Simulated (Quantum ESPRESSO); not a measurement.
# BaF2 (Frankdicksonite): phonons by level of theory, part 2 of 7

Aim: how far do the phonons of BaF2 (Frankdicksonite) hang on the functional and the potentials?

Quantum ESPRESSO 7.5; DFT LDA, scalar-relativistic, plane waves, PseudoDojo norm-conserving pseudopotentials.

So far. Step 2 (A first look): A gap of 6.5 eV opens on this mesh, so the crystal is taken as an insulator; the start stands at -4.2 GPa. Step 4 (Ground state): The cell stands at -0.008 GPa, close enough for phonons.

**5. Linear response at Γ**

At q = 0 one unit cell holds all displacements; symmetry groups them into irreducible representations that are solved one by one. The response to a field gives ε∞ and the Born charges, which polar modes need.

ph.in

```
phonons
 &inputph
    prefix='x',
    outdir='./tmp',
    fildyn='g.dyn',
    tr2_ph=1.0d-18,
    epsil=.true.,
 /
0.000000000000 0.000000000000 0.000000000000
```

Command:

```sh
$ OMP_NUM_THREADS=1 mpirun -n 4 ph.x -nk 4 -in ph.in > ph.out
```

Log:

```text
[banners, grids, parts of the stress and lines that vanish by symmetry left out]
[banner, memory and clock lines left out]
Program PHONON v.7.5

     ./tmp/x.save/

     IMPORTANT: XC functional enforced from input :
     Exchange-correlation= PW
                           (   1   4   0   0   0   0   0)
     Any further DFT definition will be discarded
     Please, verify this is what you really want

     G-vector sticks info

     Reading collected, re-writing distributed wavefunctions in ./tmp/

     Number and degeneracy of irreps per q-point
       N         xq(1)         xq(2)         xq(3)   N irreps
       1   0.000000000   0.000000000   0.000000000       3
        3   3   3

     Calculation of q =    0.0000000   0.0000000   0.0000000

     phonons

     bravais-lattice index     =            0
     lattice parameter (alat)  =       8.0975  a.u.
     unit-cell volume          =     375.4401 (a.u.)^3
     number of atoms/cell      =            3
     number of atomic types    =            2
     kinetic-energy cut-off    =      84.0000  Ry
     charge density cut-off    =     336.0000  Ry
     convergence threshold     =      1.0E-18
     beta                      =       0.7000
     number of iterations used =            4
     Exchange-correlation= PW
                           (   1   4   0   0   0   0   0)

     celldm(1)=    8.09752  celldm(2)=    0.00000  celldm(3)=    0.00000
     celldm(4)=    0.00000  celldm(5)=    0.00000  celldm(6)=    0.00000

     crystal axes: (cart. coord. in units of alat)
               a(1) = ( -0.7071  0.0000  0.7071 )
               a(2) = (  0.0000  0.7071  0.7071 )
               a(3) = ( -0.7071  0.7071  0.0000 )

     reciprocal axes: (cart. coord. in units 2 pi/alat)
               b(1) = ( -0.7071 -0.7071  0.7071 )
               b(2) = (  0.7071  0.7071  0.7071 )
               b(3) = ( -0.7071  0.7071 -0.7071 )

     Atoms inside the unit cell:

     Cartesian axes

     site n.  atom      mass           positions (alat units)
        1  Ba    137.3270   tau(    1) = (    0.00000    0.00000    0.00000  )
        2  F      18.9984   tau(    2) = (   -1.06066    1.06066    1.06066  )
        3  F      18.9984   tau(    3) = (   -0.35355    0.35355    0.35355  )

     Computing dynamical matrix for
                    q = (   0.0000000   0.0000000   0.0000000 )

     49 Sym.Ops. (with q -> -q+G )

     G cutoff =  558.0631  (  39189 G-vectors)     FFT grid: ( 48, 48, 48)
     number of k points=    29
                       cart. coord. in units 2pi/alat
        k(    1) = (   0.0000000   0.0000000   0.0000000), wk =   0.0039062
        k(    2) = (  -0.0883883   0.0883883  -0.0883883), wk =   0.0312500
        k(    3) = (  -0.1767767   0.1767767  -0.1767767), wk =   0.0312500
        [... further k-points left out ...]

     PseudoPot. # 1 for Ba read from file:
     ./pseudo/Ba.upf
     Pseudo is Norm-conserving + core correction, Zval = 10.0
     Using radial grid of 1912 points,  6 beta functions with:
                l(1) =   0
                l(2) =   0
                l(3) =   1
                l(4) =   1
                l(5) =   2
                l(6) =   2

     PseudoPot. # 2 for F  read from file:
     ./pseudo/F.upf
     Pseudo is Norm-conserving + core correction, Zval =  7.0
     Using radial grid of  824 points,  5 beta functions with:
                l(1) =   0
                l(2) =   0
                l(3) =   1
                l(4) =   1
                l(5) =   2

     Mode symmetry, O_h (m-3m)  point group:

     Electric field:
     Dielectric constant
     Born effective charges as d Force / d E

     Atomic displacements:
     There are    3 irreducible representations

     Representation     1      3 modes -  To be done

     Representation     2      3 modes -  To be done

     Representation     3      3 modes -  To be done

     Alpha used in Ewald sum =   2.8000

     Electric Fields Calculation

      iter #   1   av.it.:   6.8
      thresh= 1.000E-02 alpha_mix =  0.700 |ddv_scf|^2 =  5.648E-08

      iter #   2   av.it.:  13.0
      thresh= 2.376E-05 alpha_mix =  0.700 |ddv_scf|^2 =  5.433E-09

      iter #   3   av.it.:  12.7
      thresh= 7.371E-06 alpha_mix =  0.700 |ddv_scf|^2 =  2.756E-11

      iter #   4   av.it.:  13.1
      thresh= 5.250E-07 alpha_mix =  0.700 |ddv_scf|^2 =  8.683E-13

      iter #   5   av.it.:  12.5
      thresh= 9.318E-08 alpha_mix =  0.700 |ddv_scf|^2 =  1.586E-14

      iter #   6   av.it.:  13.1
      thresh= 1.259E-08 alpha_mix =  0.700 |ddv_scf|^2 =  3.978E-17

      iter #   7   av.it.:  13.1
      thresh= 6.307E-10 alpha_mix =  0.700 |ddv_scf|^2 =  1.913E-18

      iter #   8   av.it.:  13.4
      thresh= 1.383E-10 alpha_mix =  0.700 |ddv_scf|^2 =  8.135E-21

     End of electric fields calculation

          Dielectric constant in cartesian axis

          (       2.449217453       0.000000000       0.000000000 )
          (       0.000000000       2.449217453      -0.000000000 )
          (       0.000000000      -0.000000000       2.449217453 )

          Effective charges (d Force / dE) in cartesian axis without acoustic sum rule applied (asr)

           atom    1  Ba    Mean Z*:        2.61733
      Ex  (        2.61733       -0.00000       -0.00000 )
      Ey  (       -0.00000        2.61733        0.00000 )
      Ez  (       -0.00000        0.00000        2.61733 )
           atom    2  F     Mean Z*:       -1.30871
      Ex  (       -1.30871        0.00000        0.00000 )
      Ey  (        0.00000       -1.30871       -0.00000 )
      Ez  (        0.00000       -0.00000       -1.30871 )
           atom    3  F     Mean Z*:       -1.30871
      Ex  (       -1.30871        0.00000        0.00000 )
      Ey  (        0.00000       -1.30871       -0.00000 )
      Ez  (        0.00000       -0.00000       -1.30871 )

          Effective charges Sum: Mean:       -0.00010
             -0.00010       -0.00000       -0.00000
             -0.00000       -0.00010       -0.00000
              0.00000        0.00000       -0.00010

          Effective charges (d Force / dE) in cartesian axis with asr applied:
           atom    1  Ba    Mean Z*:        2.61736
      E*x (        2.61736       -0.00000       -0.00000 )
      E*y (       -0.00000        2.61736        0.00000 )
      E*z (       -0.00000        0.00000        2.61736 )
           atom    2  F     Mean Z*:       -1.30868
      E*x (       -1.30868        0.00000        0.00000 )
      E*y (        0.00000       -1.30868       -0.00000 )
      E*z (        0.00000       -0.00000       -1.30868 )
           atom    3  F     Mean Z*:       -1.30868
      E*x (       -1.30868        0.00000        0.00000 )
      E*y (        0.00000       -1.30868       -0.00000 )
      E*z (        0.00000       -0.00000       -1.30868 )

     Representation #   1 modes #   1   2   3

     Self-consistent Calculation

      iter #   1   av.it.:   7.5
      thresh= 1.000E-02 alpha_mix =  0.700 |ddv_scf|^2 =  5.939E-07

      iter #   2   av.it.:  13.3
      thresh= 7.706E-05 alpha_mix =  0.700 |ddv_scf|^2 =  8.285E-09

      iter #   3   av.it.:  13.1
      thresh= 9.102E-06 alpha_mix =  0.700 |ddv_scf|^2 =  2.193E-11

      iter #   4   av.it.:  13.1
      thresh= 4.683E-07 alpha_mix =  0.700 |ddv_scf|^2 =  4.829E-13

      iter #   5   av.it.:  13.3
      thresh= 6.949E-08 alpha_mix =  0.700 |ddv_scf|^2 =  4.137E-15

      iter #   6   av.it.:  13.6
      thresh= 6.432E-09 alpha_mix =  0.700 |ddv_scf|^2 =  1.124E-17

[...]
End of self-consistent calculation

     Convergence has been achieved

     Representation #   2 modes #   4   5   6

     Self-consistent Calculation

[...]
End of self-consistent calculation

     Convergence has been achieved

     Representation #   3 modes #   7   8   9

     Self-consistent Calculation

      iter #   1   av.it.:   6.6
      thresh= 1.000E-02 alpha_mix =  0.700 |ddv_scf|^2 =  1.495E-07

      iter #   2   av.it.:  13.1
      thresh= 3.866E-05 alpha_mix =  0.700 |ddv_scf|^2 =  1.261E-08

      iter #   3   av.it.:  12.9
      thresh= 1.123E-05 alpha_mix =  0.700 |ddv_scf|^2 =  1.296E-10

      iter #   4   av.it.:  12.9
      thresh= 1.139E-06 alpha_mix =  0.700 |ddv_scf|^2 =  2.168E-13

      iter #   5   av.it.:  13.1
      thresh= 4.656E-08 alpha_mix =  0.700 |ddv_scf|^2 =  7.666E-16

      iter #   6   av.it.:  13.3
      thresh= 2.769E-09 alpha_mix =  0.700 |ddv_scf|^2 =  1.068E-17

      iter #   7   av.it.:  13.7
      thresh= 3.268E-10 alpha_mix =  0.700 |ddv_scf|^2 =  2.507E-19

     End of self-consistent calculation

     Convergence has been achieved

     Number of q in the star =    1
     List of q in the star:
          1   0.000000000   0.000000000   0.000000000

          Dielectric constant in cartesian axis

          (       2.449217453       0.000000000       0.000000000 )
          (       0.000000000       2.449217453      -0.000000000 )
          (       0.000000000      -0.000000000       2.449217453 )

          Effective charges (d Force / dE) in cartesian axis without acoustic sum rule applied (asr)

           atom    1  Ba    Mean Z*:        2.61733
      Ex  (        2.61733       -0.00000       -0.00000 )
      Ey  (       -0.00000        2.61733        0.00000 )
      Ez  (       -0.00000        0.00000        2.61733 )
           atom    2  F     Mean Z*:       -1.30871
      Ex  (       -1.30871        0.00000        0.00000 )
      Ey  (        0.00000       -1.30871       -0.00000 )
      Ez  (        0.00000       -0.00000       -1.30871 )
           atom    3  F     Mean Z*:       -1.30871
      Ex  (       -1.30871        0.00000        0.00000 )
      Ey  (        0.00000       -1.30871       -0.00000 )
      Ez  (        0.00000       -0.00000       -1.30871 )

          Effective charges Sum: Mean:       -0.00010
             -0.00010       -0.00000       -0.00000
             -0.00000       -0.00010       -0.00000
              0.00000        0.00000       -0.00010

          Effective charges (d Force / dE) in cartesian axis with asr applied:
           atom    1  Ba    Mean Z*:        2.61736
      E*x (        2.61736       -0.00000       -0.00000 )
      E*y (       -0.00000        2.61736        0.00000 )
      E*z (       -0.00000        0.00000        2.61736 )
           atom    2  F     Mean Z*:       -1.30868
      E*x (       -1.30868        0.00000        0.00000 )
      E*y (        0.00000       -1.30868       -0.00000 )
      E*z (        0.00000       -0.00000       -1.30868 )
           atom    3  F     Mean Z*:       -1.30868
      E*x (       -1.30868        0.00000        0.00000 )
      E*y (        0.00000       -1.30868       -0.00000 )
      E*z (        0.00000       -0.00000       -1.30868 )

     Diagonalizing the dynamical matrix

     q = (    0.000000000   0.000000000   0.000000000 )

 **************************************************************************
     freq (    1) =      -0.032351 [THz] =      -1.079128 [cm-1]
     freq (    2) =      -0.032351 [THz] =      -1.079128 [cm-1]
     freq (    3) =      -0.032351 [THz] =      -1.079128 [cm-1]
     freq (    4) =       6.061251 [THz] =     202.181564 [cm-1]
     freq (    5) =       6.061251 [THz] =     202.181564 [cm-1]
     freq (    6) =       6.061251 [THz] =     202.181564 [cm-1]
     freq (    7) =       7.756660 [THz] =     258.734313 [cm-1]
     freq (    8) =       7.756660 [THz] =     258.734313 [cm-1]
     freq (    9) =       7.756660 [THz] =     258.734313 [cm-1]
 **************************************************************************

     Mode symmetry, O_h (m-3m)  point group:

     freq (   1-   3) =         -1.1  [cm-1]   --> T_1u G_15  G_4- I
     freq (   4-   6) =        202.2  [cm-1]   --> T_1u G_15  G_4- I
     freq (   7-   9) =        258.7  [cm-1]   --> T_2g G_25' G_5+ R
```

The job ended after 5 min (4 MPI ranks of Arm Neoverse V1, shared host; 20 min of CPU time).

This step gave:

- miss of the charge sum rule: 9.00e-5 e
- largest acoustic frequency at the zone centre before the sum rule: -1.08 cm⁻¹
- highest optical zone-centre mode (no LO-TO term): 258.7 cm⁻¹
- lowest optical zone-centre mode: 202.2 cm⁻¹
- mean high-frequency dielectric constant: 2.449
- largest Born charge in size (third of the trace): 2.617 e

Born charge (rows field, columns displacement), before the sum rule (e), principal values of the symmetric part by kind of site:

```tsv
atom	atoms with these values	low	middle	high	mean
Ba1	1	2.62	2.62	2.62	2.62
F2	2	-1.31	-1.31	-1.31	-1.31
```

In full for Ba1:

```
2.62 0.00 0.00
0.00 2.62 0.00
0.00 0.00 2.62
```

High-frequency dielectric tensor:

```
2.45 0.00 0.00
0.00 2.45 0.00
0.00 0.00 2.45
```

The acoustic modes at Γ come out as far as 1.1 cm⁻¹ from zero, where they should vanish, a small numerical error; the Born charges miss their sum rule by 9.0e-5 e, which is good.

**6. Modes with the sum rule**

A rigid shift of the crystal must cost nothing, but grids and finite bases break this; the acoustic sum rule is imposed before the matrix is diagonalised again. With Born charges the intensities follow, and the static dielectric tensor.

dynmat.in

```
 &input
    fildyn='g.dyn',
    asr='simple',
    fileig='dynmat.eig',
    lperm=.true.,
 /
```

Command:

```sh
$ dynmat.x -in dynmat.in > dynmat.out
```

Log:

```text
[banner, memory and clock lines left out]
Program DYNMAT v.7.5

     Reading Dynamical Matrix from file g.dyn
     ...Force constants read
     ...epsilon and Z* read
     A direction for q was not specified:TO-LO splitting will be absent

     Polarizability (A^3 units)
     multiply by 0.674276 for Clausius-Mossotti correction
         6.416050    0.000000    0.000000
         0.000000    6.416050   -0.000000
         0.000000   -0.000000    6.416050

     IR activities are in (D/A)^2/amu units

# mode   [cm-1]    [THz]      IR
    1      0.00    0.0000    0.0000
    2      0.00    0.0000    0.0000
    3      0.00    0.0000    0.0000
    4    202.19    6.0616    5.3105
    5    202.19    6.0616    5.3105
    6    202.19    6.0616    5.3105
    7    258.75    7.7570    0.0000
    8    258.75    7.7570    0.0000
    9    258.75    7.7570    0.0000

Electronic dielectric permittivity tensor (relative, adimensional)
         2.449217    0.000000    0.000000
         0.000000    2.449217   -0.000000
         0.000000   -0.000000    2.449217

 ... with zone-center polar mode contributions
         7.429016   -0.000000    0.000000
        -0.000000    7.429016    0.000000
         0.000000    0.000000    7.429016

[end of the log left out, with the tail of the file of modes that dynmat.x writes under the same name]
```

The job ended after 0.47 s (1 thread).

This step gave:

```yaml
highest_optical_zone_centre_mode_no_lo_to_term: 258.8 cm⁻¹
mean_static_dielectric_constant: 7.429
```

Unit eigenvectors of the mass-weighted matrix after the sum rule; no LO-TO term. Modes at Γ, with each element's share of the kinetic energy:

```tsv
mode	frequency (cm⁻¹)	symmetry	Ba %	F %
1	0.0	acoustic	78	22
2	0.0	acoustic	78	22
3	0.0	acoustic	78	22
4	202.2	T1u	22	78
5	202.2	T1u	22	78
6	202.2	T1u	22	78
7	258.8	T2g	0	100
8	258.8	T2g	0	100
9	258.8	T2g	0	100
```

Displacements in mode 6 (202.2 cm⁻¹), the largest set to 1:
```
Ba1 -0.28  0.05 -0.15
F2   1.00 -0.19  0.54
F3   1.00 -0.19  0.54
```

Displacements in mode 9 (258.8 cm⁻¹), the largest set to 1:
```
Ba1  0.00  0.00  0.00
F2  -0.70  1.00  0.15
F3   0.70 -1.00 -0.15
```

Degenerate modes summed, no LO-TO term. Lines of the infrared spectrum (strongest = 100):

```tsv
position (cm⁻¹)	lines merged	label	IR intensity, relative
202	3	T1u	100
259	3	T2g	0.0
```

Static dielectric tensor (ions relaxed, fixed cell):

```
7.43 0.00 0.00
0.00 7.43 0.00
0.00 0.00 7.43
```

The rule moves no optical mode by more than 0.1 cm⁻¹.

**7. The LO-TO splitting (1 0 0)**

A longitudinal polar mode sets up a macroscopic field that stiffens it; the term hangs on the direction from which q goes to zero.

dynmat.in

```
 &input
    fildyn='g.dyn',
    asr='simple',
    fileig='dynmat.eig',
    q(1)=1.0,
    q(2)=0.0,
    q(3)=0.0,
 /
```

Command:

```sh
$ dynmat.x -in dynmat.in > dynmat.out
```

Log:

```text
[banner, memory and clock lines left out]
Program DYNMAT v.7.5

     Reading Dynamical Matrix from file g.dyn
     ...Force constants read
     ...epsilon and Z* read

     Polarizability (A^3 units)
     multiply by 0.674276 for Clausius-Mossotti correction
         6.416050    0.000000    0.000000
         0.000000    6.416050   -0.000000
         0.000000   -0.000000    6.416050

     IR activities are in (D/A)^2/amu units

# mode   [cm-1]    [THz]      IR
    1     -0.00   -0.0000    0.0000
    2      0.00    0.0000    0.0000
    3      0.00    0.0000    0.0000
    4    202.19    6.0616    5.3105
    5    202.19    6.0616    5.3105
    6    258.75    7.7570    0.0000
    7    258.75    7.7570    0.0000
    8    258.75    7.7570    0.0000
    9    352.14   10.5570    5.3105

[end of the log left out, with the tail of the file of modes that dynmat.x writes under the same name]
```

Elapsed: 0.47 s, on 1 thread.

Numbers from this step:

| Quantity | Value |
| --- | --- |
| highest mode moved by the LO-TO term | 352.1 cm⁻¹ |

Zone-centre frequencies as printed; negative means imaginary. Modes:

```tsv
mode	frequency (cm⁻¹)
1	0
2	0
3	0
4	202.2
5	202.2
6	258.8
7	258.8
8	258.8
9	352.1
```

The field moves one mode, from 202 to 352 cm⁻¹; the others stay.

**8. Relaxing the cell and atoms, PBE, PseudoDojo NC**

Each level has its own equilibrium cell, and frequencies belong to that cell.

The potential files change with the level, under the same file names as before.

This step: DFT PBE, scalar-relativistic, plane waves, PseudoDojo norm-conserving pseudopotentials (Quantum ESPRESSO 7.5).

relax.in

```
 &control
    calculation='vc-relax',
    prefix='x',
    outdir='./tmp',
    pseudo_dir='./pseudo',
    tprnfor=.true.,
    tstress=.true.,
    forc_conv_thr=2.0d-05,
    etot_conv_thr=1.0d-07,
    nstep=40,
 /
 &system
    ibrav=0,
    nat=3,
    ntyp=2,
    ecutwfc=101,
    occupations='fixed',
    nbnd=14,
 /
 &electrons
    conv_thr=1.0d-11,
    mixing_beta=0.7,
    electron_maxstep=100,
 /
 &ions
 /
 &cell
    press_conv_thr=0.2,
 /
ATOMIC_SPECIES
 Ba    137.3270  Ba.upf
 F      18.9984  F.upf
CELL_PARAMETERS angstrom
    -3.029967808    0.000000000    3.029967808
     0.000000000    3.029967808    3.029967808
    -3.029967808    3.029967808    0.000000000
ATOMIC_POSITIONS crystal
 Ba     0.000000000   0.000000000   0.000000000
 F      0.750000000   0.750000000   0.750000000
 F      0.250000000   0.250000000   0.250000000
K_POINTS automatic
 8 8 8 0 0 0
```

Command:

```sh
$ OMP_NUM_THREADS=1 mpirun -n 4 pw.x -nk 4 -in relax.in > relax.out
```

Log:

```text
[banners, grids, parts of the stress and lines that vanish by symmetry left out]
[banner, memory and clock lines left out]
Program PWSCF v.7.5

[...]
kinetic-energy cutoff     =     101.0000  Ry
     charge density cutoff     =     404.0000  Ry
     scf convergence threshold =      1.0E-11
[...]
energy convergence thresh.=      1.0E-07
     force convergence thresh. =      2.0E-05
     press convergence thresh. =      2.0E-01
     Exchange-correlation= PBE
                           (   1   4   3   4   0   0   0)
[...]
48 Sym. Ops., with inversion, found
[...]
number of k points=    29
[...]
End of self-consistent calculation
[...]
highest occupied, lowest unoccupied level (ev):     3.8887   11.0024
!    total energy              =    -155.30772345 Ry
[...]
convergence has been achieved in  13 iterations
[...]
press convergence thresh. =      2.0E-01
     Exchange-correlation= PBE
                           (   1   4   3   4   0   0   0)
[...]
48 Sym. Ops., with inversion, found
[...]
number of k points=    29
[...]
c_bands:  1 eigenvalues not converged
     c_bands:  1 eigenvalues not converged
[...]
End of self-consistent calculation
[...]
highest occupied, lowest unoccupied level (ev):     2.9466    9.6321
!    total energy              =    -155.31559671 Ry
[...]
convergence has been achieved in  15 iterations
[...]
atom    1 type  1   force =     0.00000000   -0.00000000    0.00000000
     atom    2 type  2   force =    -0.00000000    0.00000000   -0.00000000
     atom    3 type  2   force =     0.00000000   -0.00000000    0.00000000
     Total force =     0.000000     Total SCF correction =     0.000000
[...]
total   stress  (Ry/bohr**3)                   (kbar)     P=        0.02
[...]
XML data file, charge density, pseudopotentials, collected wavefunctions
```

The job ended after 2 min (4 MPI ranks; 8.2 min of CPU time).

Step by step:

```tsv
step	energy less that of the first step (eV)	largest force (eV/Å)	pressure (GPa)	volume (Å³)
1	0.0000	0.0000	6.60	55.63
2	-0.0622	0.0000	4.00	57.53
3	-0.0988	0.0000	1.58	59.66
4	-0.1067	0.0000	0.17	61.14
5	-0.1068	0.0000	0.01	61.32
6	-0.1068	0.0000	0.00	61.33
7	-0.1071	0.0000	0.00	61.33
```

```tsv
conventional cell, symmetrised	before	after	change
a (Å)	6.060	6.260	+3.3 %
b (Å)	6.060	6.260	+3.3 %
c (Å)	6.060	6.260	+3.3 %
volume (Å³/atom)	18.54	20.44	+10.2 %
```

The relaxed structure:

```cif
data_structure
_symmetry_space_group_name_H-M 'P 1'
_symmetry_Int_Tables_number 1
_cell_length_a 4.4265
_cell_length_b 4.4265
_cell_length_c 4.4265
_cell_angle_alpha 60.000
_cell_angle_beta 60.000
_cell_angle_gamma 60.000
_cell_volume 61.33
loop_
_atom_site_label
_atom_site_type_symbol
_atom_site_fract_x
_atom_site_fract_y
_atom_site_fract_z
_atom_site_occupancy
Ba1 Ba 0.00000 0.00000 0.00000 1
F2 F 0.75000 0.75000 0.75000 1
F3 F 0.25000 0.25000 0.25000 1
```

Read from the output:

| Item | Value |
| --- | --- |
| volume per atom | 20.44 Å³ |
| pressure | 0.002 GPa |
| gap on the k-mesh | 6.685 eV |

The volume changes by +10.2 % from the cell with which this run began.

(Continued in part 3 of 7.)

[Host names and launcher messages were left out of these logs when they were recorded.]

[Logs are printed without paths, hosts, clocks, repeated set-up lines and the standing remarks that a program may print on its own settings, such as how far it seeks lower states.]

[Hosts, paths, dates, database ids (printed as entryN), source tags and the programs' standing remarks are cut or masked in the printed files.]
